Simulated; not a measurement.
## H_i (bond centre, by O) (0) in a 24-atom cell of HfO2 (P2_1/c)

Wanted: the geometry of H_i (bond centre, by O) at charge 0 in HfO2 (P2_1/c), and the states that it brings. We take a cell of 24 host atoms with 1 H put in.

Calculated with an electronic-structure code; plane-wave PAW DFT, PBEsol; relaxation and single points of a defect supercell.

## (1) Starting point

The cell holds 25 atoms: 8 Hf, 16 O and 1 H. Its edges and angles: a = 7.389 Å, b = 6.692 Å, c = 7.265 Å, α = 63.8°, β = 65.4°, γ = 61.9°. It derives from HfO2 (space group P2_1/c). Nearest the centre at fractional (0.959, 0.197, 0.440): H25 at 0.00 Å, O14 at 1.07 Å, Hf5 at 1.07 Å, O9 at 2.16 Å, O11 at 2.19 Å, O18 at 2.28 Å, Hf8 at 2.65 Å, O19 at 2.71 Å.

Known beforehand: the electronic dielectric constant, principal values (4.69, 5.07, 5.10), and the static one, principal values (14.94, 18.84, 20.97), from a response run on this crystal (DFPT, PBEsol) at that run's own cell.

The cell's shortest repeat is 6.7 Å.

The total moment is held at 1 μB.

## (2) Relaxation, PBEsol

Each atom starts 0.03 Å or so off its site in a random direction. Forces are taken at one point at (¼, ¼, ¼). The electron count is odd, so at least one spin is unpaired; this run locks the moment at 1 μB.

q0_M1.relax/input.yaml

```yaml
crystal:
  lattice:
    - [-0.87817715, 5.17753054, 5.19733711]
    - [4.21788499, 0.0, 5.19568874]
    - [5.09606214, 5.17753054, -0.00164837]
  atoms:
    - { symbol: Hf, position: [0.44402726, 0.2641598, 0.01299482] }
    - { symbol: Hf, position: [0.94402726, 0.7641598, 0.51299482] }
    - { symbol: Hf, position: [0.01299482, 0.77881812, 0.94402726] }
    - { symbol: Hf, position: [0.51299482, 0.27881812, 0.44402726] }
    - { symbol: Hf, position: [0.05597274, 0.2358402, 0.48700518] }
    - { symbol: Hf, position: [0.55597274, 0.7358402, 0.98700518] }
    - { symbol: Hf, position: [0.48700518, 0.72118188, 0.55597274] }
    - { symbol: Hf, position: [0.98700518, 0.22118188, 0.05597274] }
    - { symbol: O, position: [0.13734335, 0.84267849, 0.60445325] }
    - { symbol: O, position: [0.63734335, 0.34267849, 0.10445325] }
    - { symbol: O, position: [0.10445325, 0.41552491, 0.13734335] }
    - { symbol: O, position: [0.60445325, 0.91552491, 0.63734335] }
    - { symbol: O, position: [0.36265665, 0.65732151, 0.89554675] }
    - { symbol: O, position: [0.86265665, 0.15732151, 0.39554675] }
    - { symbol: O, position: [0.39554675, 0.08447509, 0.36265665] }
    - { symbol: O, position: [0.89554675, 0.58447509, 0.86265665] }
    - { symbol: O, position: [0.30347664, 0.03730579, 0.03398928] }
    - { symbol: O, position: [0.80347664, 0.53730579, 0.53398928] }
    - { symbol: O, position: [0.03398928, 0.12522829, 0.80347664] }
    - { symbol: O, position: [0.53398928, 0.62522829, 0.30347664] }
    - { symbol: O, position: [0.19652336, 0.46269421, 0.46601072] }
    - { symbol: O, position: [0.69652336, 0.96269421, 0.96601072] }
    - { symbol: O, position: [0.46601072, 0.37477171, 0.69652336] }
    - { symbol: O, position: [0.96601072, 0.87477171, 0.19652336] }
  supercell: [1, 1, 1]
  defects:
    - { interstitial: { symbol: H, position: [0.959264, 0.197493, 0.44044] } }
basis:
  ecutwfc: 420
  xc_grid: 2
hamiltonian:
  xc: pbesol
  pseudopotentials: { kind: paw, paw: { folder: soft_1 }, xc_functional: pbe }
kpoints:
  mp_grid: { grid: [1, 1, 1], shift: [0.25, 0.25, 0.25] }
magnetization:
  spin_polarized: true
  initial_magnetization: 1
  spin_locking: { lock_magnetization: hard }
scf:
  occupations: { method: fixed }
  max_iter: 100
output:
  forces: true
  charged_corrections:
    epsilon: [[5.04, 0.0, 0.14], [0.0, 5.07, 0.0], [0.14, 0.0, 4.75]]
    static_epsilon: [[20.65, 0.0, 1.35], [0.0, 18.84, 0.0], [1.35, 0.0, 15.26]]
relax:
  f_tol: 0.03
  max_steps: 80
  random_displacement: { amplitude: 0.03, seed: 8301 }
checkpoint:
  write: "../q0_M1.relax.run"
  compress: false
  write_wavefunctions: true
  write_every: 100000
```

Launch:

```
$ dft run input.yaml --threads 4 --pin off --max-ram 15073MiB --backend cpu --events-out ev --progress --plain --runs-dir out
```

Numbers of over 12 decimals in the logs are rounded to 6 here.

What it wrote:

```text
[... repeated set-up lines and file paths are left out, and long positions are rounded to six places ...]
Engine: dft, aarch64-unknown-linux-gnu
Pseudopotentials: kind: paw
Pseudopotential: Hf, paw, valence charge 26, recommended cutoff 420 eV (normal), soft_1/Hf.paw
Pseudopotential: O, paw, valence charge 6, recommended cutoff 420 eV (normal), soft_1/O.paw
Pseudopotential: H, paw, valence charge 1, recommended cutoff 420 eV (normal), soft_1/H.paw
Functional definition: PBEsol
  exchange = pbesol_x
  correlation = pbesol_c
Crystal: 25 atoms, lattice volume = 274.249 Å³
Basis set: ecut = 420 eV, 5373 PW (Γ), exchange–correlation on 100×90×100 points (8 copies of the dense FFT grid, shifted against one another)
Bands: 184, of which v1, the nominal top of the filled ones, is band 153 counted from 1 (152 counted from 0)
Symmetry: 1 space group operations
k-points: 1
Non-local potential: Hf, projectors of the file, l = 0: 3, l = 1: 2, l = 2: 2, l = 3: 3
Non-local potential: O, projectors of the file, l = 0: 2, l = 1: 2, l = 2: 1
Non-local potential: H, projectors of the file, l = 0: 2, l = 1: 1
PAW form: soft (Blöchl's): semilocal exchange-correlation on the pseudo side does not see the compensation charge
PAW frozen core: Hf, regenerated for the run's functional, and the local potential with it (the file was generated under x = pbe(κ = 0.804, μ = 0.219515), c = pbe(β = 0.066725))
PAW frozen core: O, regenerated for the run's functional, and the local potential with it (the file was generated under x = pbe(κ = 0.804, μ = 0.219515), c = pbe(β = 0.066725))
PAW one-centre angular grid: Hf, 590 points (default); XC on 64 Gauss nodes
PAW one-centre angular grid: O, 110 points (default); XC on 64 Gauss nodes
PAW one-centre angular grid: H, 110 points (default); XC on 64 Gauss nodes
Initial density: superposition of atomic densities (chi_scale 0.1, normalization cell, long waves kept (reshape's long-wave potential 0.03 eV rms))
Starting moments: Σ|m| = 1 μB on 25 of 25 sites
Initial wavefunctions: pseudopotential atomic-orbital guess
Functional: x = pbesol(κ = 0.804, μ = 0.123457), c = pbesol(β = 0.046)
SCF iter   1: F=—  HF=-133818.728448 eV  |F-HF|=—  |Δ(HF+E_count)|=         —  Δρ=5.47e-2 (↑5.47e-2 ↓5.35e-2)  dr2=2.83e1  dr2_m=1.97e-1  M=1.000 μB ∫|m|=1.032 μB  β_m=0.30  ethr=3.10e-3  ⟨swp⟩=4.0  Hψ=1274  notcnv=0  defer=58
preconditioner: auto → Resta (q_TF=auto, 2.777 Å⁻¹)  ε∞=5.0  [insulator: Δε(μ)=0.641 eV  Ē_g=19.132 eV  n_scr=100 (ndim 8)  ℏωp=38.1 eV  f_vac=0.008  ε∞_Penn≈5.0]
spin=Collinear: Resta preconditioning applied to the charge; magnetization (m = ρ↑ − ρ↓) channel mixes plain (no charge-response kernel on spin).
SCF iter   2: F=—  HF=-133813.642050 eV  |F-HF|=—  |Δ(HF+E_count)|=    5.09e0  Δρ=3.32e-2 (↑3.32e-2 ↓3.20e-2)  dr2=1.02e1  dr2_m=1.13e-1  M=1.000 μB ∫|m|=1.030 μB  β_m=0.47  ethr=3.10e-3  ⟨swp⟩=3.0  Hψ=671  notcnv=0  defer=52
SCF iter   3: F=—  HF=-133810.871542 eV  |F-HF|=—  |Δ(HF+E_count)|=    2.77e0  Δρ=1.30e-2 (↑1.30e-2 ↓1.26e-2)  dr2=1.89e0  dr2_m=9.79e-3  M=1.000 μB ∫|m|=1.025 μB  β_m=0.53  ethr=3.10e-3  ⟨swp⟩=2.5  Hψ=567  notcnv=0  defer=56
SCF iter   4: F=—  HF=-133810.395839 eV  |F-HF|=—  |Δ(HF+E_count)|=   4.76e-1  Δρ=4.63e-3 (↑4.63e-3 ↓4.25e-3)  dr2=2.04e-1  dr2_m=3.02e-3  M=1.000 μB ∫|m|=1.028 μB  β_m=0.76  ethr=6.20e-4  ⟨swp⟩=3.0  Hψ=682  notcnv=0  defer=59
SCF iter   5: F=—  HF=-133810.478882 eV  |F-HF|=—  |Δ(HF+E_count)|=   8.30e-2  Δρ=2.56e-3 (↑2.56e-3 ↓2.20e-3)  dr2=6.80e-2  dr2_m=9.09e-4  M=1.000 μB ∫|m|=1.033 μB  β_m=0.68  ethr=6.68e-5  ⟨swp⟩=3.0  Hψ=868  notcnv=0  defer=59
SCF iter   6: F=—  HF=-133810.453043 eV  |F-HF|=—  |Δ(HF+E_count)|=   2.58e-2  Δρ=5.78e-4 (↑5.64e-4 ↓5.78e-4)  dr2=4.29e-3  dr2_m=6.61e-5  M=1.000 μB ∫|m|=1.034 μB  β_m=0.72  ethr=2.23e-5  ⟨swp⟩=3.0  Hψ=883  notcnv=0  defer=59
SCF iter   7: F=—  HF=-133810.455114 eV  |F-HF|=—  |Δ(HF+E_count)|=   2.07e-3  Δρ=3.43e-4 (↑3.43e-4 ↓3.40e-4)  dr2=1.20e-3  dr2_m=8.29e-6  M=1.000 μB ∫|m|=1.035 μB  β_m=0.68  ethr=1.41e-6  ⟨swp⟩=3.0  Hψ=654  notcnv=0  defer=59
SCF iter   8: F=—  HF=-133810.455286 eV  |F-HF|=—  |Δ(HF+E_count)|=   1.72e-4  Δρ=1.93e-4 (↑1.93e-4 ↓1.80e-4)  dr2=4.19e-4  dr2_m=2.06e-6  M=1.000 μB ∫|m|=1.035 μB  β_m=0.83  ethr=3.93e-7  ⟨swp⟩=2.0  Hψ=623  notcnv=0  defer=59
SCF iter   9: F=—  HF=-133810.455636 eV  |F-HF|=—  |Δ(HF+E_count)|=   3.50e-4  Δρ=5.66e-5 (↑5.61e-5 ↓5.66e-5)  dr2=3.20e-5  dr2_m=8.55e-8  M=1.000 μB ∫|m|=1.035 μB  β_m=0.85  ethr=1.37e-7  ⟨swp⟩=2.0  Hψ=622  notcnv=0  defer=59
SCF iter  10: F=-133810.455649 eV  HF=-133810.455656 eV  |F-HF|=6.68e-6  |Δ(HF+E_count)|=   1.92e-5  Δρ=3.61e-5 (↑3.61e-5 ↓3.18e-5)  dr2=1.04e-5  dr2_m=1.00e-7  M=1.000 μB ∫|m|=1.035 μB  ethr=7.38e-9  ⟨swp⟩=5.0  Hψ=1396  notcnv=0
SCF 1 converged in 10 iterations: F = -133810.455649 eV  dr2 = 1.04e-5
  greatest PAW one-centre occupation: 0.999 electrons in one spin orbital (limit 2), on the Hf atom at site 7 (counted from 0), in its partial waves of l = 3
relax step   1: F+E_penalty+E_count = -133810.45564895 eV  Δ(F+E_penalty+E_count) = +0.000e0 eV  max|allowed force component| = 2.843e1 eV/Å  Δτ_max = 0.0000 Å  (10 SCF iters, dr2 threshold 2.25e-5 eV, accepted)
[... the SCF cycles and remarks between the steps are left out from here to the last step ...]
relax step   2: F+E_penalty+E_count = -133817.64446089 eV  Δ(F+E_penalty+E_count) = -7.189e0 eV  max|allowed force component| = 8.631e0 eV/Å  Δτ_max = 0.1983 Å  (7 SCF iters, dr2 threshold 1.00e-4 eV, accepted)
relax step   3: F+E_penalty+E_count = -133819.66377008 eV  Δ(F+E_penalty+E_count) = -2.019e0 eV  max|allowed force component| = 2.601e0 eV/Å  Δτ_max = 0.1975 Å  (7 SCF iters, dr2 threshold 1.00e-4 eV, accepted)
relax step   4: F+E_penalty+E_count = -133820.09921369 eV  Δ(F+E_penalty+E_count) = -4.354e-1 eV  max|allowed force component| = 1.346e0 eV/Å  Δτ_max = 0.1949 Å  (7 SCF iters, dr2 threshold 1.00e-4 eV, accepted)
relax step   5: F+E_penalty+E_count = -133820.32130724 eV  Δ(F+E_penalty+E_count) = -2.221e-1 eV  max|allowed force component| = 1.558e0 eV/Å  Δτ_max = 0.1949 Å  (7 SCF iters, dr2 threshold 1.00e-4 eV, accepted)
relax step   6: F+E_penalty+E_count = -133820.64555298 eV  Δ(F+E_penalty+E_count) = -3.242e-1 eV  max|allowed force component| = 9.861e-1 eV/Å  Δτ_max = 0.2000 Å  (7 SCF iters, dr2 threshold 1.00e-4 eV, accepted)
relax step   7: F+E_penalty+E_count = -133820.84832474 eV  Δ(F+E_penalty+E_count) = -2.028e-1 eV  max|allowed force component| = 3.738e-1 eV/Å  Δτ_max = 0.1973 Å  (7 SCF iters, dr2 threshold 1.00e-4 eV, accepted)
[...]
relax step  21: F+E_penalty+E_count = -133821.69131656 eV  Δ(F+E_penalty+E_count) = +2.435e-3 eV  max|allowed force component| = 3.131e-1 eV/Å  Δτ_max = 0.2000 Å  (6 SCF iters, dr2 threshold 2.78e-5 eV, rejected (line search))
relax step  22: F+E_penalty+E_count = -133821.72886081 eV  Δ(F+E_penalty+E_count) = -3.511e-2 eV  max|allowed force component| = 8.926e-2 eV/Å  Δτ_max = 0.0957 Å  (9 SCF iters, accepted)
relax step  23: F+E_penalty+E_count = -133821.72902267 eV  Δ(F+E_penalty+E_count) = -1.619e-4 eV  max|allowed force component| = 6.771e-2 eV/Å  Δτ_max = 0.0375 Å  (8 SCF iters, accepted)
SCF iter   1: F=—  HF=-133821.730929 eV  |F-HF|=—  |Δ(HF+E_count)|=         —  Δρ=5.79e-4 (↑5.79e-4 ↓5.70e-4)  dr2=1.62e-3  dr2_m=1.71e-5  M=1.000 μB ∫|m|=1.067 μB  β_m=0.30  ethr=3.73e-6  ⟨swp⟩=5.0  Hψ=799  notcnv=0  defer=59
SCF iter   2: F=—  HF=-133821.730740 eV  |F-HF|=—  |Δ(HF+E_count)|=   1.90e-4  Δρ=4.06e-4 (↑4.06e-4 ↓3.99e-4)  dr2=7.52e-4  dr2_m=8.92e-6  M=1.000 μB ∫|m|=1.067 μB  β_m=0.59  ethr=5.30e-7  ⟨swp⟩=1.5  Hψ=409  notcnv=0  defer=59
SCF iter   3: F=—  HF=-133821.730619 eV  |F-HF|=—  |Δ(HF+E_count)|=   1.21e-4  Δρ=8.78e-5 (↑8.78e-5 ↓8.35e-5)  dr2=4.26e-5  dr2_m=2.54e-7  M=1.000 μB ∫|m|=1.067 μB  β_m=0.65  ethr=2.47e-7  ⟨swp⟩=2.0  Hψ=606  notcnv=0  defer=59
SCF iter   4: F=—  HF=-133821.730606 eV  |F-HF|=—  |Δ(HF+E_count)|=   1.27e-5  Δρ=3.23e-5 (↑3.23e-5 ↓3.21e-5)  dr2=8.56e-6  dr2_m=2.43e-8  M=1.000 μB ∫|m|=1.067 μB  β_m=0.74  ethr=1.40e-8  ⟨swp⟩=2.0  Hψ=554  notcnv=0  defer=55
SCF iter   5: F=—  HF=-133821.730605 eV  |F-HF|=—  |Δ(HF+E_count)|=   8.70e-7  Δρ=8.17e-6 (↑8.17e-6 ↓7.97e-6)  dr2=6.82e-7  dr2_m=2.45e-9  M=1.000 μB ∫|m|=1.067 μB  β_m=0.71  ethr=2.81e-9  ⟨swp⟩=2.0  Hψ=604  notcnv=0  defer=55
SCF iter   6: F=—  HF=-133821.730605 eV  |F-HF|=—  |Δ(HF+E_count)|=   8.16e-8  Δρ=4.97e-6 (↑4.97e-6 ↓4.80e-6)  dr2=2.18e-7  dr2_m=8.81e-10  M=1.000 μB ∫|m|=1.067 μB  β_m=0.73  ethr=3.28e-11  ⟨swp⟩=6.0  Hψ=1740  notcnv=0
SCF iter   7: F=-133821.730605 eV  HF=-133821.730605 eV  |F-HF|=9.90e-9  |Δ(HF+E_count)|=   1.50e-8  Δρ=2.13e-6 (↑2.12e-6 ↓2.13e-6)  dr2=4.71e-8  dr2_m=1.36e-10  M=1.000 μB ∫|m|=1.067 μB  ethr=3.28e-11  ⟨swp⟩=6.0  Hψ=1380  notcnv=0
SCF 24 converged in 7 iterations: F = -133821.730605 eV  dr2 = 4.71e-8
relax step  24: F+E_penalty+E_count = -133821.73060517 eV  Δ(F+E_penalty+E_count) = -1.583e-3 eV  max|allowed force component| = 2.820e-2 eV/Å  Δτ_max = 0.0131 Å  (7 SCF iters, accepted)
NSCF: frozen V_eff on 1 k-points
the band table was solved once a step of the walk had ended and its energy, with any forces and stress, was formed, with the checks that follow a solve (1557 applications of the Hamiltonian). They found nothing against the state; [...]
SCF converged after 7 iterations
Stability checked in part: among states of this total moment the steps that led to this state did not find it unstable. No probe was made; neither looks for a lower state of another moment (fixed_total_moment; see scf.lower_state_search)
Magnetization: 1.0000 μB (153.0000 up, 152.0000 down)
Absolute magnetization: 1.0797 μB (∫|ρ↑−ρ↓|, with the PAW one-centre terms)
Spin contamination: 0.0013 ħ² per cell (⟨S²⟩ above its minimum at these occupations)
Per-site moments (μB) at R_I (Å): [(0.020895, 0.848903), (0.040597, 0.843598), (0.010518, 0.836743), [... 22 left out ...]
Free energy (F): -133821.730605 eV
Harris-Foulkes:  -133821.730605 eV  (|F-HF|=9.90e-9)
Internal energy: -133821.730605 eV  (E = F + TS)
E sigma→0 (E₀):  -133821.730605 eV
Fermi energy:    17.031395 (↑ 17.031395, ↓ 12.895655) eV
--- Per-component energies (eV) ---
  E_band       = -271.477302
  E_kinetic    = 5962.491363
  E_local      = -58835.262890  (includes V_loc(G=0)·N_el)
  E_nonlocal   = 1409.444401
  E_hartree    = 27959.645393
  E_xc         = -3256.816061
  E_vxc        = -3501.004622  (∫ρ·V_xc dr)
  E_paw        = -63145.695782  (= ΣΔE_a)
  E_vpaw       = -1226.444942  (= ΣTr[D̂ρ^β])
  E_aug_tail   = 0.012211  (compensation charges beyond the density's cutoff)
  E_ewald      = -43926.122296
  E_core_change = 10.573056  (= ΣΔE_core)
  E_smearing   = -0.000000  (= −TS)
  E_closure    = -0.000000  (closes the sum)
  Σ components = -133821.730605   (vs F -133821.730605, Δ=0.00e0)
--- Forces (eV/Å), atoms counted from 1 ---
  atom   1  Hf    -0.00312007    -0.00743895     0.00618706
  atom   2  Hf     0.00578918    -0.00806262    -0.00090920
  atom   3  Hf    -0.00058996     0.00993991     0.00652967
  atom   4  Hf    -0.01769393     0.00970741    -0.00745674
  atom   5  Hf    -0.00546648     0.00175203     0.00045716
  atom   6  Hf     0.00841675     0.00474932    -0.01430286
  atom   7  Hf    -0.01374427    -0.00579923    -0.00493544
  atom   8  Hf     0.00861337    -0.00584192     0.00938360
  atom   9  O     -0.00172781     0.00984157     0.00506522
  atom  10  O     -0.00708875     0.00680054    -0.00308104
  atom  11  O     -0.00464177    -0.00111874     0.00624741
  atom  12  O     -0.00924198    -0.00298112     0.00631659
  atom  13  O      0.01096271    -0.01346705    -0.01514630
  atom  14  O      0.00787017     0.00432408     0.00325903
  atom  15  O      0.02820038     0.00769193     0.00458796
  atom  16  O      0.00516905     0.00218022    -0.00125106
  atom  17  O     -0.00592975     0.00264066    -0.00564438
  atom  18  O      0.00448984    -0.00279403     0.00389907
  atom  19  O     -0.01372950    -0.00388479    -0.00833849
  atom  20  O     -0.00000002    -0.00899744     0.00565835
  atom  21  O      0.01351260    -0.00186993    -0.00422302
  atom  22  O      0.00236583     0.00115331     0.00409909
  atom  23  O     -0.00562224     0.00041146     0.00295929
  atom  24  O     -0.00544501     0.00173190    -0.00629562
  atom  25  H     -0.00128252    -0.00076971     0.00693774
  max |Σ_I F_I| component: 1.01e-4 eV/Å
--- Band table (eV) ---
  k-point 0 ↑: bands = ["-47.3072", "-47.1088", "-47.0803", "-47.0753", [... 176 left out ...] "21.4125", "21.5216", "21.7931", "21.8783"]
  k-point 0 ↓: bands = ["-47.3048", "-47.0663", "-47.0585", "-47.0544", [... 176 left out ...] "21.4606", "21.5910", "21.8405", "21.9208"]
--- Relaxed structure (24 steps of the walk, 23 accepted, 0 SCFs on fresh bases) ---
  F+E_penalty+E_count = -133821.73060517 eV   max|allowed force component| = 2.820e-2 eV/Å
  atoms:
    - { symbol: Hf, position: [0.448791, 0.253869, 0.023472] }
    - { symbol: Hf, position: [0.954599, 0.749169, 0.514654] }
    - { symbol: Hf, position: [0.014322, 0.771012, 0.947682] }
    - { symbol: Hf, position: [0.520040, 0.249601, 0.461037] }
    - { symbol: Hf, position: [0.077681, 0.216984, 0.491419] }
    - { symbol: Hf, position: [0.565189, 0.726555, 0.985096] }
    - { symbol: Hf, position: [0.482866, 0.718677, 0.579347] }
    - { symbol: Hf, position: [0.995180, 0.203822, 0.064036] }
    - { symbol: O, position: [0.147946, 0.828984, 0.609861] }
    - { symbol: O, position: [0.637684, 0.339379, 0.117457] }
    - { symbol: O, position: [0.105668, 0.406678, 0.143873] }
    - { symbol: O, position: [0.615294, 0.893594, 0.652894] }
    - { symbol: O, position: [0.366223, 0.647070, 0.907450] }
    - { symbol: O, position: [0.868154, 0.143172, 0.406408] }
    - { symbol: O, position: [0.419431, 0.060666, 0.351290] }
    - { symbol: O, position: [0.903069, 0.570217, 0.869415] }
    - { symbol: O, position: [0.309968, 0.007622, 0.061049] }
    - { symbol: O, position: [0.810557, 0.518817, 0.545456] }
    - { symbol: O, position: [0.045130, 0.113731, 0.812929] }
    - { symbol: O, position: [0.589235, 0.600782, 0.307353] }
    - { symbol: O, position: [0.214880, 0.462145, 0.448807] }
    - { symbol: O, position: [0.703677, 0.962666, 0.952125] }
    - { symbol: O, position: [0.453723, 0.372120, 0.704781] }
    - { symbol: O, position: [0.954008, 0.868945, 0.202211] }
    - { symbol: H, position: [0.736256, 0.524985, 0.325433] }
```

Wall time 87 s (4 threads of Arm Neoverse V2, shared host); peak memory 0.95 GiB; 5.6 min of CPU time.

Step by step (22 of 24):

| step | energy less that of the first step (eV) | largest force component (eV/Å) |
| --- | --- | --- |
| 1 | 0.0000 | 28.4292 |
| 2 | -7.1888 | 8.6307 |
| 3 | -9.2081 | 2.6013 |
| 4 | -9.6436 | 1.3457 |
| 5 | -9.8657 | 1.5579 |
| 6 | -10.1899 | 0.9861 |
| 8 | -10.5256 | 0.4033 |
| 9 | -10.5596 | 0.7052 |
| 10 | -10.6311 | 0.3540 |
| 11 | -10.6932 | 0.2869 |
| 12 | -10.7198 | 0.2783 |
| 13 | -10.7402 | 0.2012 |
| 14 | -10.7605 | 0.2855 |
| 15 | -10.8277 | 1.6020 |
| 16 | -10.9560 | 0.6073 |
| 17 | -11.1618 | 0.3336 |
| 19 | -11.2319 | 0.7987 |
| 20 | -11.2381 | 0.3650 |
| 21 | -11.2357 | 0.3131 |
| 22 | -11.2732 | 0.0893 |
| 23 | -11.2734 | 0.0677 |
| 24 | -11.2750 | 0.0282 |

Relaxation step 21 was tried and not accepted.

The atoms that moved most (Å, from the sites as typed, ahead of the random displacement, the mean shift of all atoms taken out):

| atom | dx | dy | dz | length |
| --- | --- | --- | --- | --- |
| H25 | 0.979 | -1.755 | 0.544 | 2.082 |
| O20 | -0.144 | 0.301 | 0.161 | 0.371 |
| O17 | -0.005 | 0.168 | -0.119 | 0.206 |
| O15 | -0.192 | 0.060 | 0.002 | 0.201 |
| Hf4 | -0.055 | 0.119 | -0.114 | 0.174 |
| Hf5 | -0.088 | 0.130 | 0.016 | 0.158 |
| O21 | -0.118 | 0.001 | 0.094 | 0.151 |
| O12 | -0.035 | 0.131 | -0.056 | 0.147 |

Final coordinates:

```xyz
25
Lattice="-0.8782 5.1775 5.1973 4.2179 0.0000 5.1957 5.0961 5.1775 -0.0016" Properties=species:S:1:pos:R:3 pbc="T T T"
Hf    0.7963    2.4452    3.6515
Hf    4.9443    7.6071    8.8530
Hf    8.0689    4.9808    4.0788
Hf    2.9456    5.0796    3.9989
Hf    3.3513    2.9465    1.5303
Hf    7.5883    8.0266    6.7108
Hf    5.5596    5.4996    6.2427
Hf    0.3121    5.4841    6.2312
O     6.4745    3.9236    5.0751
O     1.4700    3.9098    5.0774
O     2.3557    1.2920    2.6619
O     6.5559    6.5661    7.8396
O     7.0321    6.5945    5.2639
O     1.9126    6.5991    5.2553
O     1.6777    3.9904    2.4945
O     6.0426    9.1771    7.6548
O     0.0711    1.9210    1.6505
O     4.2562    7.0208    6.9075
O     4.5828    4.4426    0.8241
O     3.5829    4.6421    6.1834
O     4.0477    3.4363    3.5172
O     8.2946    8.5730    8.6574
O     4.7627    5.9982    4.2904
O     3.8578    5.9864    9.4727
H     3.2262    5.4969    6.5537
```

The largest force component ends at 0.0282 eV/Å, within the tolerance of 0.03 eV/Å. The energy fell by 11.27 eV, counted from the randomly displaced start.

Neighbours of H25 at the end:

| atom | distance (Å) |
| --- | --- |
| O20 | 0.998 |
| O18 | 1.873 |
| O14 | 2.151 |
| Hf7 | 2.354 |
| O11 | 2.389 |
| Hf4 | 2.604 |
| Hf5 | 2.738 |
| Hf6 | 2.752 |
| O23 | 2.781 |
| O10 | 2.790 |

Among the atoms that came to bonding distance: O20–H25 1.00 Å (from 3.27).

(Part 1 of 2 ends here.)

[Logs are printed without paths, hosts, clocks, repeated set-up lines and the standing remarks that a program may print on its own settings, such as how far it seeks lower states.]

[Hosts, paths, dates, database ids (printed as entryN), source tags and the programs' standing remarks are cut or masked in the printed files.]

[A defect's name tells the site on which it was built; relaxed atoms can leave that site.]

[For some hosts the program warned that the k-mesh of the response run may be too coarse for force constants and the static dielectric constant; such warnings are not shown here.]
